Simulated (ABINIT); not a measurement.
## Cl (Cmce): one start, several treatments of the self-energy

Aim: compare treatments of exchange, screening and correlation for the gap of Cl (Cmce).

Main program and level: ABINIT 10.8.3; PBE and many-body steps on it, plane waves.

This is a report of a sequence of runs, with most program output left out.

### 1. Set-up

Symmetry: Cmce, No. 64, orthorhombic system. The conventional cell has a = 6.290 Å, b = 4.500 Å, c = 8.210 Å, α = 90.00°, β = 90.00°, γ = 90.00°. Nearest to Cl lie 1 Cl at 2.02 Å.

The cell and positions come from the Crystallography Open Database and are kept as given unless a step says otherwise.

### 2. Empty states on the mesh, 4×4×2 mesh, 270 bands

This step: ABINIT 10.8.3; DFT, PBE, plane waves, norm-conserving pseudopotentials.

The sums over transitions need many empty states on a uniform mesh; this step solves for them.

Contents of run.abi:

```
acell 3*1.0 Angstrom
rprim 
  3.145000000000 -2.250000000000 0.000000000000
  3.145000000000 2.250000000000 0.000000000000
  0.000000000000 0.000000000000 8.210000000000
ntypat 1
znucl 17
natom 4
typat 1 1 1 1
xred 
  0.870000000000 0.130000000000 0.100000000000
  0.630000000000 0.370000000000 0.600000000000
  0.130000000000 0.870000000000 0.900000000000
  0.370000000000 0.630000000000 0.400000000000
pp_dirpath "pseudos"
pseudos "Cl.upf"
ecut 25
ngkpt 4 4 2
nshiftk 1
shiftk 0 0 0
kptopt 1
chksymbreak 0
irdden 1
istwfk *1
nband 270
prtvol 0
optdriver 6
gwr_task "HDIAGO"
paral_kgb 0
occopt 1
indata_prefix "in"
outdata_prefix "out"
tmpdata_prefix "tmp"
```

Started as:

```
> OMP_NUM_THREADS=1 mpirun -n 8 abinit run.abi > log
```

It took 2.2 min on 8 MPI ranks of Arm Neoverse V2, shared host; peak memory 9.9 GiB; 18 min of CPU time.

This step gave:

```yaml
gap: 2.469 eV
k_of_the_valence_top: 0.5, 0.5, 0
k_of_the_conduction_bottom: 0, 0, 0
least_direct_gap: 2.525 eV
k_points_computed: 14
lowest_point_of_the_top_converged_band_above_the_valence_top: 90.3936 eV
```

On this mesh the gap is 2.469 eV.

The density comes from a self-consistent run that is not shown.

### 3. Screening, 4×4×2 mesh, 262 bands, screening to 152.4 eV

The RPA dielectric matrix is built and inverted for each q.

This step: RPA screening on PBE, plane waves, norm-conserving pseudopotentials.

Changes to run.abi since step 2:

```diff
@@ -22,10 +22,11 @@
 chksymbreak 0
-irdden 1
 istwfk *1
-nband 270
-prtvol 0
-optdriver 6
-gwr_task "HDIAGO"
-paral_kgb 0
 occopt 1
+irdwfk 1
+optdriver 3
+nband 262
+ecuteps 5.6
+inclvkb 2
+awtr 1
+symchi 1
 indata_prefix "in"
```

Elapsed: 2.9 min, on 8 MPI ranks; peak memory 4.9 GiB; 23 min of CPU time.

This step gave:

```
ε∞ with local fields, on this mesh, along the program's q direction : 2.812
the same without local fields                                       : 3.462
plasma frequency                                                    : 18.23 eV
plane waves in the screening matrix                                 : 487
```

Local fields lower ε∞ by 19 %. On a Γ-centred mesh this coarse the value itself is usually too large, while a short band sum pulls it down.

### 4. G0W0, Godby-Needs plasmon pole

The self-energy is evaluated for the states that the input lists, and the levels follow from it, in one-shot runs by the linearised quasiparticle equation.

This step: G0W0 on PBE, plane waves, norm-conserving pseudopotentials.

Changes to run.abi since step 3:

```diff
@@ -25,8 +25,17 @@
 irdwfk 1
-optdriver 3
+optdriver 4
 nband 262
+gwcalctyp 0
+ecutsigx 25
+symsigma 1
+nkptgw 2
+kptgw 
+  0.5000000000 0.5000000000 0.0000000000
+  0.0000000000 0.0000000000 0.0000000000
+bdgw 
+  13 16
+  13 16
 ecuteps 5.6
-inclvkb 2
-awtr 1
-symchi 1
+irdscr 1
+ppmodel 1
 indata_prefix "in"
```

It took 36 s on 8 MPI ranks; peak memory 5.2 GiB; 4.8 min of CPU time.

This step gave:

- G0W0 gap on the points computed: 5.617 eV
- starting gap on the mesh: 2.469 eV
- k of the valence top: 0.5, 0.5, 0
- k of the conduction bottom: 0, 0, 0
- Z at the valence top: 0.79
- Z at the conduction bottom: 0.792
- least direct G0W0 gap on the computed points: 5.668 eV

The gap on the mesh goes from 2.47 eV to 5.62 eV, a correction of +3.15 eV.

### 5. G0W0, Hybertsen-Louie plasmon pole

Changes to run.abi since step 4:

```diff
@@ -39,3 +39,3 @@
 irdscr 1
-ppmodel 1
+ppmodel 2
 indata_prefix "in"
```

Wall time 35 s (8 MPI ranks); peak memory 4.9 GiB; 4.7 min of CPU time.

Numbers from this step:

```
G0W0 gap on the points computed              : 5.692 eV
starting gap on the mesh                     : 2.469 eV
k of the valence top                         : 0.5, 0.5, 0
k of the conduction bottom                   : 0, 0, 0
Z at the valence top                         : 0.829
Z at the conduction bottom                   : 0.832
least direct G0W0 gap on the computed points : 5.749 eV
```

Against G0W0 in ABINIT (4×4×2 mesh, 262 bands, screening to 152.4 eV, Godby-Needs plasmon pole), the gap moves by +0.075 eV.

### 6. G0W0, von der Linden-Horsch plasmon pole

Changes to run.abi since step 5:

```diff
@@ -39,3 +39,3 @@
 irdscr 1
-ppmodel 2
+ppmodel 3
 indata_prefix "in"
```

Elapsed: 20 s, on 8 MPI ranks; peak memory 4.5 GiB; 2.7 min of CPU time.

This step gave:

```
G0W0 gap on the points computed              : 5.978 eV
starting gap on the mesh                     : 2.469 eV
k of the valence top                         : 0.5, 0.5, 0
k of the conduction bottom                   : 0, 0, 0
least direct G0W0 gap on the computed points : 6.034 eV
```

Against G0W0 in ABINIT (4×4×2 mesh, 262 bands, screening to 152.4 eV, Godby-Needs plasmon pole), the gap moves by +0.361 eV.

### 7. G0W0, Engel-Farid plasmon pole

Changes to run.abi since step 6:

```diff
@@ -39,3 +39,3 @@
 irdscr 1
-ppmodel 3
+ppmodel 4
 indata_prefix "in"
```

The job ended after 21 s (8 MPI ranks; peak memory 4.5 GiB; 2.7 min of CPU time).

This step gave:

```
G0W0 gap on the points computed              : 5.725 eV
starting gap on the mesh                     : 2.469 eV
k of the valence top                         : 0.5, 0.5, 0
k of the conduction bottom                   : 0, 0, 0
least direct G0W0 gap on the computed points : 5.777 eV
```

Against G0W0 in ABINIT (4×4×2 mesh, 262 bands, screening to 152.4 eV, Godby-Needs plasmon pole), the gap moves by +0.108 eV.

### 8. One-shot Hartree-Fock

This step: one-shot Hartree-Fock on PBE, plane waves, norm-conserving pseudopotentials.

Changes to run.abi since step 7:

```diff
@@ -26,4 +26,4 @@
 optdriver 4
-nband 262
-gwcalctyp 0
+nband 18
+gwcalctyp 5
 ecutsigx 25
@@ -37,5 +37,4 @@
   13 16
-ecuteps 5.6
-irdscr 1
-ppmodel 4
+ixc_sigma 40
+fftgw 31
 indata_prefix "in"
```

Wall time 1.7 s (8 MPI ranks); peak memory 0.15 GiB; 13 s of CPU time.

Numbers from this step:

```yaml
quasiparticle_gap_on_the_points_computed: 11.92 eV
starting_gap_on_the_mesh: 2.469 eV
k_of_the_valence_top: 0.5, 0.5, 0
k_of_the_conduction_bottom: 0, 0, 0
least_direct_quasiparticle_gap_on_the_computed_points: 12 eV
```

Against G0W0 in ABINIT (4×4×2 mesh, 262 bands, screening to 152.4 eV, Godby-Needs plasmon pole), the gap moves by +6.299 eV.

### 9. Screening, 4×4×2 mesh, 262 bands, screening to 152.4 eV

This step: RPA screening on PBE, plane waves, norm-conserving pseudopotentials.

Changes to run.abi since step 8:

```diff
@@ -25,16 +25,14 @@
 irdwfk 1
-optdriver 4
-nband 18
-gwcalctyp 5
-ecutsigx 25
-symsigma 1
-nkptgw 2
-kptgw 
-  0.5000000000 0.5000000000 0.0000000000
-  0.0000000000 0.0000000000 0.0000000000
-bdgw 
-  13 16
-  13 16
-ixc_sigma 40
-fftgw 31
+optdriver 3
+nband 262
+ecuteps 5.6
+inclvkb 2
+awtr 1
+symchi 1
+gwcalctyp 2
+nfreqre 16
+freqremax 40 eV
+nfreqim 8
+spmeth 1
+nomegasf 120
 indata_prefix "in"
```

The job ended after 5.1 min (8 MPI ranks; peak memory 6.5 GiB).

This step gave:

```yaml
eps_infinity_with_local_fields_on_this_mesh_along_the_program_s_q_direction: 2.837
the_same_without_local_fields: 3.492
plasma_frequency: 18.23 eV
plane_waves_in_the_screening_matrix: 487
```

### 10. G0W0, contour deformation

This step: G0W0 on PBE, plane waves, norm-conserving pseudopotentials.

Changes to run.abi since step 9:

```diff
@@ -25,14 +25,17 @@
 irdwfk 1
-optdriver 3
+optdriver 4
 nband 262
+gwcalctyp 2
+ecutsigx 25
+symsigma 1
+nkptgw 2
+kptgw 
+  0.5000000000 0.5000000000 0.0000000000
+  0.0000000000 0.0000000000 0.0000000000
+bdgw 
+  13 16
+  13 16
 ecuteps 5.6
-inclvkb 2
-awtr 1
-symchi 1
-gwcalctyp 2
-nfreqre 16
-freqremax 40 eV
-nfreqim 8
-spmeth 1
-nomegasf 120
+irdscr 1
+gwmem 01
 indata_prefix "in"
```

Run time: 30 s. Hardware: 8 MPI ranks; peak memory 4.3 GiB.

This step gave:

```
G0W0 gap on the points computed              : 5.288 eV
starting gap on the mesh                     : 2.469 eV
k of the valence top                         : 0.5, 0.5, 0
k of the conduction bottom                   : 0, 0, 0
least direct G0W0 gap on the computed points : 5.318 eV
```

Against G0W0 in ABINIT (4×4×2 mesh, 262 bands, screening to 152.4 eV, Godby-Needs plasmon pole), the gap moves by −0.329 eV.

### 11. Screening, 4×4×2 mesh, 262 bands, screening to 152.4 eV

This step: RPA screening on PBE, plane waves, norm-conserving pseudopotentials.

Changes to run.abi since step 10:

```diff
@@ -25,17 +25,11 @@
 irdwfk 1
-optdriver 4
+optdriver 3
 nband 262
-gwcalctyp 2
-ecutsigx 25
-symsigma 1
-nkptgw 2
-kptgw 
-  0.5000000000 0.5000000000 0.0000000000
-  0.0000000000 0.0000000000 0.0000000000
-bdgw 
-  13 16
-  13 16
 ecuteps 5.6
-irdscr 1
-gwmem 01
+inclvkb 2
+awtr 1
+symchi 1
+gwcalctyp 1
+nfreqre 0
+nfreqim 16
 indata_prefix "in"
```

Elapsed: 11 min, on 8 MPI ranks; peak memory 5.3 GiB.

Numbers from this step:

```yaml
eps_infinity_with_local_fields_on_this_mesh_along_the_program_s_q_direction: 2.812
the_same_without_local_fields: 3.462
plasma_frequency: 18.23 eV
plane_waves_in_the_screening_matrix: 487
```

### 12. G0W0, analytic continuation

This step: G0W0 on PBE, plane waves, norm-conserving pseudopotentials.

Changes to run.abi since step 11:

```diff
@@ -25,11 +25,19 @@
 irdwfk 1
-optdriver 3
+optdriver 4
 nband 262
+gwcalctyp 1
+ecutsigx 25
+symsigma 1
+nkptgw 2
+kptgw 
+  0.5000000000 0.5000000000 0.0000000000
+  0.0000000000 0.0000000000 0.0000000000
+bdgw 
+  13 16
+  13 16
 ecuteps 5.6
-inclvkb 2
-awtr 1
-symchi 1
-gwcalctyp 1
-nfreqre 0
-nfreqim 16
+irdscr 1
+nomegasi 12
+omegasimax 25 eV
+gwmem 01
 indata_prefix "in"
```

Elapsed: 37 s, on 8 MPI ranks; peak memory 5 GiB; 4.9 min of CPU time.

Numbers from this step:

| Property | Result |
| --- | --- |
| G0W0 gap on the points computed | 5.478 eV |
| starting gap on the mesh | 2.469 eV |
| k of the valence top | 0.5, 0.5, 0 |
| k of the conduction bottom | 0, 0, 0 |
| least direct G0W0 gap on the computed points | 5.526 eV |

Against G0W0 in ABINIT (4×4×2 mesh, 262 bands, screening to 152.4 eV, Godby-Needs plasmon pole), the gap moves by −0.139 eV.

### 13. Side by side

Times are wall times on 8 MPI ranks of Arm Neoverse V2, shared host, good to a factor of about two. A run's time includes the screening step that it read.

| run | mesh | bands | screening cutoff (eV) | DFT gap (eV) | gap on the mesh (eV) | direct (eV) | ε∞ used | time |
| --- | --- | --- | --- | --- | --- | --- | --- | --- |
| G0W0, Godby-Needs plasmon pole | 4×4×2 | 262 | 152.4 | 2.469 | 5.617 | 5.668 | 2.81 | 3.5 min |
| G0W0, Hybertsen-Louie plasmon pole | 4×4×2 | 262 | 152.4 | 2.469 | 5.692 | 5.749 | 2.81 | 3.5 min |
| G0W0, von der Linden-Horsch plasmon pole | 4×4×2 | 262 | 152.4 | 2.469 | 5.978 | 6.034 | 2.81 | 3.2 min |
| G0W0, Engel-Farid plasmon pole | 4×4×2 | 262 | 152.4 | 2.469 | 5.725 | 5.777 | 2.81 | 3.2 min |
| one-shot Hartree-Fock | 4×4×2 | - | - | 2.469 | 11.916 | 12.000 | - | 1.7 s |
| G0W0, contour deformation | 4×4×2 | 262 | 152.4 | 2.469 | 5.288 | 5.318 | 2.84 | 5.6 min |
| G0W0, analytic continuation | 4×4×2 | 262 | 152.4 | 2.469 | 5.478 | 5.526 | 2.81 | 12 min |

### 14. Summary of results

- G0W0, Godby-Needs plasmon pole: 5.617 eV
- G0W0, Hybertsen-Louie plasmon pole: 5.692 eV
- G0W0, von der Linden-Horsch plasmon pole: 5.978 eV
- G0W0, Engel-Farid plasmon pole: 5.725 eV
- one-shot Hartree-Fock: 11.916 eV
- G0W0, contour deformation: 5.288 eV
- G0W0, analytic continuation: 5.478 eV
- known limits: not at the basis limit; coarse k mesh

**Reading.** G0W0, Hybertsen-Louie plasmon pole: +0.075 eV against G0W0, Godby-Needs plasmon pole. G0W0, von der Linden-Horsch plasmon pole: +0.361 eV against G0W0, Godby-Needs plasmon pole. G0W0, Engel-Farid plasmon pole: +0.108 eV against G0W0, Godby-Needs plasmon pole. One-shot Hartree-Fock: +6.299 eV against G0W0, Godby-Needs plasmon pole. G0W0, contour deformation: −0.329 eV against G0W0, Godby-Needs plasmon pole. G0W0, analytic continuation: −0.139 eV against G0W0, Godby-Needs plasmon pole. Bare exchange alone opens the gap to 11.92 eV; against G0W0, correlation takes back 6.30 eV. Bands and cutoff are finite, so the gap is not at the basis limit. The miss can reach some tenths of an eV and take either sign; the mesh is an error of its own. In the G0W0 runs levels were corrected at 2 k points alone, so a gap called «on the mesh» is the least over those, and an edge elsewhere would be missed. The 4×4×2 mesh is coarse for this cell, which bears on the long-range parts of exchange and screening.

[Paths, hosts, dates, memory and timing lines, banners, echoed tables and standing remarks are left out of the program output.]

[Logs are printed without paths, hosts, clocks, repeated set-up lines and the standing remarks that a program may print on its own settings, such as how far it seeks lower states.]

[Runs of the session that timed out or met a known fault of the program may be left out.]

[Hosts, paths, dates, database ids (printed as entryN), source tags and the programs' standing remarks are cut or masked in the printed files.]

[G0W0 gaps are taken among the corrected bands and points alone; a level outside them can change the order at an edge.]

[Where the unnamed code stands beside ABINIT at settings called matched, ABINIT's density can come from a denser mesh and the files from another edition; pairs whose starting gaps differed by over 0.03 eV were left out, so agreement reads better than it is.]
